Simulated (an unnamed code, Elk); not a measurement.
**CdF2 (model structure) sheet: optical absorption**

A sheet has no bulk dielectric constant, so the results for CdF2 (model structure) are given per area. The structure is a model built here, which may or may not match a known phase. The cell is first relaxed with the unnamed code.

Main program and level: Elk 11.2.3 (patched build); DFT, PBE, all-electron APW+lo, Dirac cores, scalar-relativistic bands, independent-particle optical response without local fields.

### 1. Starting point

The cell holds 3 atoms: 1 Cd and 2 F. Its edges and angles: a = 3.128 Å, b = 3.128 Å, c = 28.211 Å, α = 90.0°, β = 90.0°, γ = 90.0°. All Cl replaced by F in a single layer of CdCl2. Vacuum lies along c. The height across the vacuum is the one that the program set for its solve, not the one typed.

### 2. Relaxation

The structure was built or cut out here, so it is relaxed before any spectrum is computed.

This step: DFT, PBE, plane-wave PAW, default files, scalar-relativistic, relaxation (unnamed code).

input.yaml

```yaml
crystal:
  lattice:
    - [3.12810118, 0.0, 0.0]
    - [0.0, 3.12810118, 0.0]
    - [0.0, 0.0, 18.87485745]
  atoms:
    - { symbol: Cd, position: [0.0, 0.0, 0.5] }
    - { symbol: F, position: [0.5, 0.0, 0.44157016] }
    - { symbol: F, position: [0.0, 0.5, 0.55842984] }
  periodic: [true, true, false]
kpoints:
  mp_grid: { grid: [7, 7, 1] }
scf:
  occupations: { method: fermi_dirac, width: 0.05 }
hamiltonian:
  xc: pbe
output:
  forces: true
  stress: true
relax:
  f_tol: 0.02
  max_steps: 50
  cell: {}
```

Started as:

```bash
$ dft run input.yaml --threads 4 --pin off --max-ram 8192MiB --backend cpu --events-out ev --progress --plain --runs-dir out
```

Numbers of over 12 decimals in the logs are rounded to 6 here.

Output:

```text
Warning: crystal.periodic: the lattice vector that does not repeat stood 0.000° off the slab's normal, 18.875 Å along it as the deck builds it. The run solves the slab on a vector along the normal, 28.211 Å long, with every atom where it was (on the deck's vector they left 16.67 Å outside them, and the widest stretch free of ions among them is 1.10 Å). A fractional position that the run reports is one of the run's ce [...]
crystal.periodic: the lattice vector that does not repeat stood 0.000° off the slab's normal, 18.875 Å along it as the deck builds it. The run solves the slab on a vector along the normal, 28.211 Å long, with every atom where it was (on the deck's vector they left 16.67 Å outside them, and the widest stretch free of ions among them is 1.10 Å). A fractional position that the run reports is one of the run's cell, which [...]
Engine: dft, aarch64-unknown-linux-gnu
Pseudopotentials: kind: paw
Pseudopotential: Cd, paw, valence charge 20, recommended cutoff 420 eV (normal), Cd.paw
Pseudopotential: F, paw, valence charge 7, recommended cutoff 420 eV (normal), F.paw
Functional definition: PBE
  parameter kappa = 0.804
  parameter beta = 0.066725
  exchange = pbe_x(kappa = kappa, mu = beta*pi^2/3)
  correlation = pbe_c(beta = beta)
Crystal: 3 atoms, lattice volume = 276.049 Å³
Basis set: ecut = 420 eV, 5439 PW (Γ), exchange–correlation on 48×48×384 points (8 copies of the dense FFT grid, shifted against one another)
Bands: 21, of which v1, the nominal top of the filled ones, is band 17 counted from 1 (16 counted from 0)
Symmetry: 8 space group operations
Space group: P-4m2 (ITA 115), of the structure as read, at distance tolerance 6.5e-5 Å
k-points: 10 of 49
Non-local potential: Cd, projectors of the file, l = 0: 3, l = 1: 2, l = 2: 2, l = 3: 1
Non-local potential: F, projectors of the file, l = 0: 2, l = 1: 2, l = 2: 1
PAW form: soft (Blöchl's): semilocal exchange-correlation on the pseudo side does not see the compensation charge
PAW one-centre angular grid: Cd, 590 points (default); XC on 64 Gauss nodes
PAW one-centre angular grid: F, 110 points (default); XC on 64 Gauss nodes
Initial density: superposition of atomic densities (neutral atoms: chi_scale 0, normalization atom), corrected by the library's trained network
Initial wavefunctions: pseudopotential atomic-orbital guess
Functional: x = pbe(κ = 0.804, μ = 0.219515), c = pbe(β = 0.066725)
SCF iter   1: F=—  HF=-9869.498964 eV  |F-HF|=—  |Δ(HF+E_count)|=         —  Δρ=1.86e-3  dr2=8.80e-3  ethr=1.77e-3  ⟨swp⟩=10.9  Hψ=1454  notcnv=0
preconditioner: auto → none  [insulator: Δε(μ)=3.525 eV  Ē_g=15.502 eV  σ=0.050 eV  W_gap=1.00  n_scr=16 (ndim 8)  ℏωp=11.4 eV  f_vac=0.833  D(μ)=0.00/eV (n_scr^D=0)  ε∞_Penn≈1.5]
SCF iter   2: F=—  HF=-9869.497910 eV  |F-HF|=—  |Δ(HF+E_count)|=   1.05e-3  Δρ=1.20e-3  dr2=2.56e-3  ethr=2.59e-5  ⟨swp⟩=3.3  Hψ=595  notcnv=0
SCF iter   3: F=—  HF=-9869.497368 eV  |F-HF|=—  |Δ(HF+E_count)|=   5.42e-4  Δρ=2.74e-4  dr2=2.10e-4  ethr=7.52e-6  ⟨swp⟩=2.7  Hψ=405  notcnv=0
SCF iter   4: F=—  HF=-9869.497582 eV  |F-HF|=—  |Δ(HF+E_count)|=   2.14e-4  Δρ=9.82e-5  dr2=2.58e-5  ethr=6.18e-7  ⟨swp⟩=2.9  Hψ=431  notcnv=0
SCF iter   5: F=—  HF=-9869.497756 eV  |F-HF|=—  |Δ(HF+E_count)|=   1.74e-4  Δρ=1.92e-5  dr2=9.66e-7  ethr=7.59e-8  ⟨swp⟩=3.6  Hψ=464  notcnv=0
SCF iter   6: F=-9869.497767 eV  HF=-9869.497767 eV  |F-HF|=4.37e-8  |Δ(HF+E_count)|=   1.15e-5  Δρ=5.12e-6  dr2=3.04e-8  ethr=2.94e-10  ⟨swp⟩=8.8  Hψ=1181  notcnv=0
SCF 1 converged in 6 iterations: F = -9869.497767 eV  dr2 = 3.04e-8
  greatest PAW one-centre occupation: 1.001 electrons in one spin orbital (limit 2), on the Cd atom at site 0 (counted from 0), in its partial waves of l = 1
relax step   1: F+E_penalty+E_count = -9869.49776745 eV  Δ(F+E_penalty+E_count) = +0.000e0 eV  max|allowed force component| = 4.525e0 eV/Å  Δτ_max = 0.0000 Å  P = +21.019 N/m  Ω = 276.049 Å³  fix = [c, alpha, beta]  reactions: c +0.000 N/m  (6 SCF iters, dr2 threshold 1.00e-7 eV, accepted)
Crystal: 3 atoms, lattice volume = 303.738 Å³
Basis set: ecut = 420 eV, 6023 PW (Γ), exchange–correlation on 48×48×384 points (8 copies of the dense FFT grid, shifted against one another)
Initial density: handed on by an earlier stage of this run
Initial wavefunctions: those handed on with the density
iter 1 solved again at ethr=5.19e-4 eV; its pass at ethr=3.10e-3 eV (dr2=1.77e-1 eV) is discarded
SCF iter   1: F=—  HF=-9870.961855 eV  |F-HF|=—  |Δ(HF+E_count)|=         —  Δρ=9.79e-3  dr2=1.76e-1  ethr=5.19e-4  ⟨swp⟩=2.0  Hψ=1545  notcnv=0
preconditioner: auto → none  [insulator: Δε(μ)=3.452 eV  Ē_g=14.521 eV  σ=0.050 eV  W_gap=1.00  n_scr=16 (ndim 8)  ℏωp=10.9 eV  f_vac=0.832  D(μ)=0.00/eV (n_scr^D=0)  ε∞_Penn≈1.6]
SCF iter   2: F=—  HF=-9870.905717 eV  |F-HF|=—  |Δ(HF+E_count)|=   5.61e-2  Δρ=3.71e-3  dr2=2.55e-2  ethr=5.17e-4  ⟨swp⟩=3.9  Hψ=474  notcnv=0
SCF iter   3: F=—  HF=-9870.900232 eV  |F-HF|=—  |Δ(HF+E_count)|=   5.48e-3  Δρ=1.62e-3  dr2=3.11e-3  ethr=7.49e-5  ⟨swp⟩=2.8  Hψ=432  notcnv=0
SCF iter   4: F=—  HF=-9870.900104 eV  |F-HF|=—  |Δ(HF+E_count)|=   1.29e-4  Δρ=5.80e-4  dr2=2.62e-4  ethr=9.14e-6  ⟨swp⟩=3.0  Hψ=436  notcnv=0
SCF iter   5: F=—  HF=-9870.900349 eV  |F-HF|=—  |Δ(HF+E_count)|=   2.45e-4  Δρ=2.18e-4  dr2=4.18e-5  ethr=7.69e-7  ⟨swp⟩=2.4  Hψ=365  notcnv=0
SCF iter   6: F=—  HF=-9870.900390 eV  |F-HF|=—  |Δ(HF+E_count)|=   4.14e-5  Δρ=2.47e-5  dr2=8.69e-7  ethr=1.23e-7  ⟨swp⟩=3.2  Hψ=406  notcnv=0
SCF iter   7: F=-9870.900391 eV  HF=-9870.900391 eV  |F-HF|=2.75e-9  |Δ(HF+E_count)|=   1.16e-6  Δρ=3.71e-6  dr2=2.11e-8  ethr=8.82e-10  ⟨swp⟩=6.7  Hψ=946  notcnv=0
SCF 2 converged in 7 iterations: F = -9870.900391 eV  dr2 = 2.11e-8
  greatest PAW one-centre occupation: 1.000 electrons in one spin orbital (limit 2), on the Cd atom at site 0 (counted from 0), in its partial waves of l = 1
relax step   2: F+E_penalty+E_count = -9870.90039110 eV  Δ(F+E_penalty+E_count) = -1.403e0 eV  max|allowed force component| = 1.259e0 eV/Å  Δτ_max = 0.1105 Å  P = +6.967 N/m  Ω = 303.738 Å³  energy of the carried Pulay correction = -1.536e-2 eV  fix = [c, alpha, beta]  reactions: c +0.000 N/m  (7 SCF iters, dr2 threshold 3.00e-7 eV, accepted)
Crystal: 3 atoms, lattice volume = 326.287 Å³
Basis set: ecut = 420 eV, 6411 PW (Γ), exchange–correlation on 48×48×384 points (8 copies of the dense FFT grid, shifted against one another)
iter 1 solved again at ethr=6.85e-5 eV; its pass at ethr=3.10e-3 eV (dr2=2.33e-2 eV) is discarded
[...]
relax step   7: F+E_penalty+E_count = -9871.31084344 eV  Δ(F+E_penalty+E_count) = -1.567e-1 eV  max|allowed force component| = 6.934e-3 eV/Å  Δτ_max = 0.0000 Å  P = +2.337 N/m  Ω = 338.695 Å³  fix = [c, alpha, beta]  reactions: c +0.000 N/m  stress off target by 2.34e0 N/m on what of the cell is left free  SCF on the basis re-selected at this cell (its energy is not comparable with the rows above)  (8 SCF iters)
relax step   8: F+E_penalty+E_count = -9871.38656688 eV  Δ(F+E_penalty+E_count) = -7.572e-2 eV  max|allowed force component| = 2.309e-3 eV/Å  Δτ_max = 0.0676 Å  P = +1.515 N/m  Ω = 359.681 Å³  energy of the carried Pulay correction = -1.338e-2 eV  fix = [c, alpha, beta]  reactions: c +0.000 N/m  (6 SCF iters, dr2 threshold 3.00e-7 eV, accepted)
relax step   9: F+E_penalty+E_count = -9871.41259963 eV  Δ(F+E_penalty+E_count) = -2.603e-2 eV  max|allowed force component| = 6.006e-2 eV/Å  Δτ_max = 0.0976 Å  P = -0.159 N/m  Ω = 391.025 Å³  energy of the carried Pulay correction = -4.546e-2 eV  fix = [c, alpha, beta]  reactions: c -0.000 N/m  (6 SCF iters, dr2 threshold 3.00e-7 eV, accepted)
relax step  10: F+E_penalty+E_count = -9871.41278464 eV  Δ(F+E_penalty+E_count) = -1.850e-4 eV  max|allowed force component| = 1.926e-2 eV/Å  Δτ_max = 0.0089 Å  P = -0.054 N/m  Ω = 391.432 Å³  energy of the carried Pulay correction = -4.588e-2 eV  fix = [c, alpha, beta]  reactions: c -0.000 N/m  (5 SCF iters, dr2 threshold 2.25e-7 eV, accepted)
relax step  11: F+E_penalty+E_count = -9871.41269476 eV  Δ(F+E_penalty+E_count) = +8.987e-5 eV  max|allowed force component| = 2.291e-4 eV/Å  Δτ_max = 0.0040 Å  P = -0.001 N/m  Ω = 391.587 Å³  energy of the carried Pulay correction = -4.604e-2 eV  fix = [c, alpha, beta]  reactions: c -0.000 N/m  (6 SCF iters, dr2 threshold 4.90e-9 eV, accepted)
relax step  12: F+E_penalty+E_count = -9871.48386766 eV  Δ(F+E_penalty+E_count) = -7.117e-2 eV  max|allowed force component| = 7.825e-5 eV/Å  Δτ_max = 0.0000 Å  P = +0.720 N/m  Ω = 391.587 Å³  fix = [c, alpha, beta]  reactions: c +0.000 N/m  stress off target by 7.20e-1 N/m on what of the cell is left free  SCF on the basis re-selected at this cell (its energy is not comparable with the rows above)  (8 SCF iters)
relax step  13: F+E_penalty+E_count = -9871.49211601 eV  Δ(F+E_penalty+E_count) = -8.248e-3 eV  max|allowed force component| = 2.366e-2 eV/Å  Δτ_max = 0.0760 Å  P = +0.023 N/m  Ω = 413.595 Å³  energy of the carried Pulay correction = -1.170e-2 eV  fix = [c, alpha, beta]  reactions: c +0.000 N/m  (6 SCF iters, dr2 threshold 3.00e-7 eV, accepted)
relax step  14: F+E_penalty+E_count = -9871.49012193 eV  Δ(F+E_penalty+E_count) = +1.994e-3 eV  max|allowed force component| = 3.536e-4 eV/Å  Δτ_max = 0.0194 Å  P = +0.002 N/m  Ω = 417.282 Å³  energy of the carried Pulay correction = -1.424e-2 eV  fix = [c, alpha, beta]  reactions: c +0.000 N/m  (6 SCF iters, dr2 threshold 3.50e-8 eV, accepted)
relax step  15: F+E_penalty+E_count = -9871.50660549 eV  Δ(F+E_penalty+E_count) = -1.648e-2 eV  max|allowed force component| = 2.850e-4 eV/Å  Δτ_max = 0.0000 Å  P = +0.097 N/m  Ω = 417.282 Å³  fix = [c, alpha, beta]  reactions: c +0.000 N/m  stress off target by 9.69e-2 N/m on what of the cell is left free  SCF on the basis re-selected at this cell (its energy is not comparable with the rows above)  (7 SCF iters)
relax step  16: F+E_penalty+E_count = -9871.50561138 eV  Δ(F+E_penalty+E_count) = +9.941e-4 eV  max|allowed force component| = 1.365e-3 eV/Å  Δτ_max = 0.0130 Å  P = +0.006 N/m  Ω = 420.750 Å³  energy of the carried Pulay correction = -1.401e-3 eV  fix = [c, alpha, beta]  reactions: c +0.000 N/m  (6 SCF iters, dr2 threshold 1.58e-8 eV, accepted)
iter 1 solved again at ethr=8.43e-7 eV; its pass at ethr=3.10e-3 eV (dr2=2.87e-4 eV) is discarded
SCF iter   1: F=—  HF=-9871.506835 eV  |F-HF|=—  |Δ(HF+E_count)|=         —  Δρ=3.41e-5  dr2=6.72e-7  ethr=8.43e-7  ⟨swp⟩=3.7  Hψ=1912  notcnv=0
eigensolver tolerance schedule: the retry pair's looser diagonalisation over-reported the residual by 425.82 of it (diagonalisation noise at 0.13 of the residual, at the tolerance the schedule requests for it); recorded, not acted on — ethr = c·dr2/N_el stays at c = 1.0e-1
preconditioner: auto → Resta (q_TF=auto, 1.794 Å⁻¹)  ε∞=1.5  [insulator: Δε(μ)=3.823 eV  Ē_g=13.629 eV  σ=0.050 eV  W_gap=1.00  n_scr=44 (ndim 8)  ℏωp=9.2 eV  f_vac=0.850  D(μ)=0.00/eV (n_scr^D=0)  ε∞_Penn≈1.5  vacuum switching on, ρ_ref=1.3e-2 e/Å³]
SCF iter   2: F=—  HF=-9871.506981 eV  |F-HF|=—  |Δ(HF+E_count)|=   1.46e-4  Δρ=1.55e-5  dr2=3.01e-7  ethr=1.98e-9  ⟨swp⟩=3.3  Hψ=502  notcnv=0
SCF iter   3: F=—  HF=-9871.507046 eV  |F-HF|=—  |Δ(HF+E_count)|=   6.50e-5  Δρ=8.54e-6  dr2=4.78e-8  ethr=8.86e-10  ⟨swp⟩=2.1  Hψ=291  notcnv=0
SCF iter   4: F=—  HF=-9871.507085 eV  |F-HF|=—  |Δ(HF+E_count)|=   3.85e-5  Δρ=5.11e-7  dr2=6.36e-10  ethr=1.41e-10  ⟨swp⟩=2.6  Hψ=377  notcnv=0
SCF iter   5: F=—  HF=-9871.507085 eV  |F-HF|=—  |Δ(HF+E_count)|=   2.88e-7  Δρ=1.99e-7  dr2=4.51e-11  ethr=1.87e-12  ⟨swp⟩=3.1  Hψ=370  notcnv=0
SCF iter   6: F=-9871.507085 eV  HF=-9871.507085 eV  |F-HF|=2.87e-10  |Δ(HF+E_count)|=   1.71e-7  Δρ=4.10e-8  dr2=2.85e-12  ethr=1.00e-12  ⟨swp⟩=7.4  Hψ=1097  notcnv=0
SCF 17 converged in 6 iterations: F = -9871.507085 eV  dr2 = 2.85e-12
relax step  17: F+E_penalty+E_count = -9871.50708516 eV  Δ(F+E_penalty+E_count) = -1.474e-3 eV  max|allowed force component| = 1.376e-3 eV/Å  Δτ_max = 0.0000 Å  P = +0.013 N/m  Ω = 420.750 Å³  fix = [c, alpha, beta]  reactions: c +0.000 N/m  stress off target by 1.29e-2 N/m on what of the cell is left free  SCF on the basis re-selected at this cell (its energy is not comparable with the rows above)  (6 SCF iters)
basis re-selected at this cell: Δ(F+E_penalty+E_count) = -1.474e-3 eV, ΔP = +0.007 N/m vs the last step (what re-selecting the basis moved, of the pressure what is left beyond the Pulay correction that the steps carried, after the strain that the cell walked since its last selection, with what the two solves' SCF thresholds leave and, on support functions, any second-order correction that the steps lacked; it is no m [...]
SCF converged after 6 iterations
Free energy (F): -9871.507085 eV
Harris-Foulkes:  -9871.507085 eV  (|F-HF|=2.87e-10)
Internal energy: -9871.507085 eV  (E = F + TS)
E sigma→0 (E₀):  -9871.507085 eV
Fermi energy:    -6.473572 eV
--- Per-component energies (eV) ---
  E_band       = -982.745012
  E_kinetic    = 915.551986
  E_local      = -48699.827949  (includes V_loc(G=0)·N_el)
  E_nonlocal   = 183.463707
  E_hartree    = 23858.778324
  E_xc         = -334.144998
  E_vxc        = -423.104757  (∫ρ·V_xc dr)
  E_paw        = -4486.857630  (= ΣΔE_a)
  E_vpaw       = -676.388814  (= ΣTr[D̂ρ^β])
  E_aug_tail   = 0.004096  (compensation charges beyond the density's cutoff)
  E_ewald      = 18691.525379
  E_smearing   = -0.000000  (= −TS)
  E_closure    = -0.000000  (closes the sum)
  Σ components = -9871.507085   (vs F -9871.507085, Δ=0.00e0)
--- Forces (eV/Å), atoms counted from 1 ---
  atom   1  Cd     0.00000000     0.00000000     0.00000000
  atom   2  F      0.00000000     0.00000000     0.00137581
  atom   3  F      0.00000000     0.00000000    -0.00137581
  max |Σ_I F_I| component: 0.00e0 eV/Å
--- 2D stress c σ (N/m, compression-positive) ---
        0.012861       0.000000      -0.000000
        0.000000       0.012861       0.000000
       -0.000000       0.000000       0.000000
  P = ½ c Tr σ = 0.0129 N/m
--- Relaxed structure (13 steps of the walk, 13 accepted, 4 SCFs on fresh bases) ---
  F+E_penalty+E_count = -9871.50708516 eV   max|allowed force component| = 1.376e-3 eV/Å   (the final SCF, on the basis selected at the relaxed cell)
  cell:  # Å, volume = 420.7503 Å³
    - [3.861888, 0, 0]
    - [0, 3.861888, 0.0]
    - [0, 0.0, 28.211420]
  atoms:
    - { symbol: Cd, position: [0, 0, 0.334525] }
    - { symbol: F, position: [0.500000, 0, 0.301332] }
    - { symbol: F, position: [0, 0.500000, 0.367718] }
```

Run time: 23 s. Hardware: 4 threads of Arm Neoverse V2, shared host; peak memory 0.64 GiB.

With the open boundary the program solves in a cell lengthened to 28.2 Å along the normal; volumes below are of that cell.

The steps of the relaxation:

| step | energy less that of the first step (eV) | largest force component (eV/Å) | volume (Å³) |
| --- | --- | --- | --- |
| 1 | 0.0000 | 4.5251 | 276.05 |
| 2 | -1.4026 | 1.2588 | 303.74 |
| 3 | -1.6333 | 0.3303 | 326.29 |
| 4 | -1.6527 | 0.0777 | 342.06 |
| 5 | -1.6558 | 0.0499 | 339.14 |
| 6 | -1.6564 | 0.0001 | 338.69 |
| 7* | -1.8131 | 0.0069 | 338.69 |
| 8 | -1.8888 | 0.0023 | 359.68 |
| 9 | -1.9148 | 0.0601 | 391.02 |
| 10 | -1.9150 | 0.0193 | 391.43 |
| 11 | -1.9149 | 0.0002 | 391.59 |
| 12* | -1.9861 | 0.0001 | 391.59 |
| 13 | -1.9943 | 0.0237 | 413.59 |
| 14 | -1.9924 | 0.0004 | 417.28 |
| 15* | -2.0088 | 0.0003 | 417.28 |
| 16 | -2.0078 | 0.0014 | 420.75 |
| 17* | -2.0093 | 0.0014 | 420.75 |

Relaxation steps marked * repeat the geometry before them on a plane-wave basis chosen anew for their cell, so energy and pressure can jump there.

The run keeps the 8 symmetry operations that it works with, so distortions that break them were not tested.

| cell as run | before | after | change |
| --- | --- | --- | --- |
| a (Å) | 3.128 | 3.862 | +23.5 % |
| b (Å) | 3.128 | 3.862 | +23.5 % |

The atoms that moved most (Å, along periodic axes as changes of fractional coordinates times the final cell, across vacuum about the mean position):

| atom | dx | dy | dz | length |
| --- | --- | --- | --- | --- |
| F3 | 0.000 | 0.000 | -0.166 | 0.166 |
| F2 | 0.000 | 0.000 | 0.166 | 0.166 |

The relaxed structure:

```
Cd F
1.0
     3.86189    0.00000    0.00000
     0.00000    3.86189    0.00000
     0.00000    0.00000   28.21142
Cd F
1 2
Direct
  0.00000 0.00000 0.33453
  0.50000 0.00000 0.30133
  0.00000 0.50000 0.36772
```

The relaxation ends with a largest force component of 0.0014 eV/Å.

[end of part 1 of 2]

[Machine, clock and banner lines and Python warnings are left out of the logs.]

[Logs are printed without paths, hosts, clocks, repeated set-up lines and the standing remarks that a program may print on its own settings, such as how far it seeks lower states.]

[Hosts, paths, dates, database ids (printed as entryN), source tags and the programs' standing remarks are cut or masked in the printed files.]
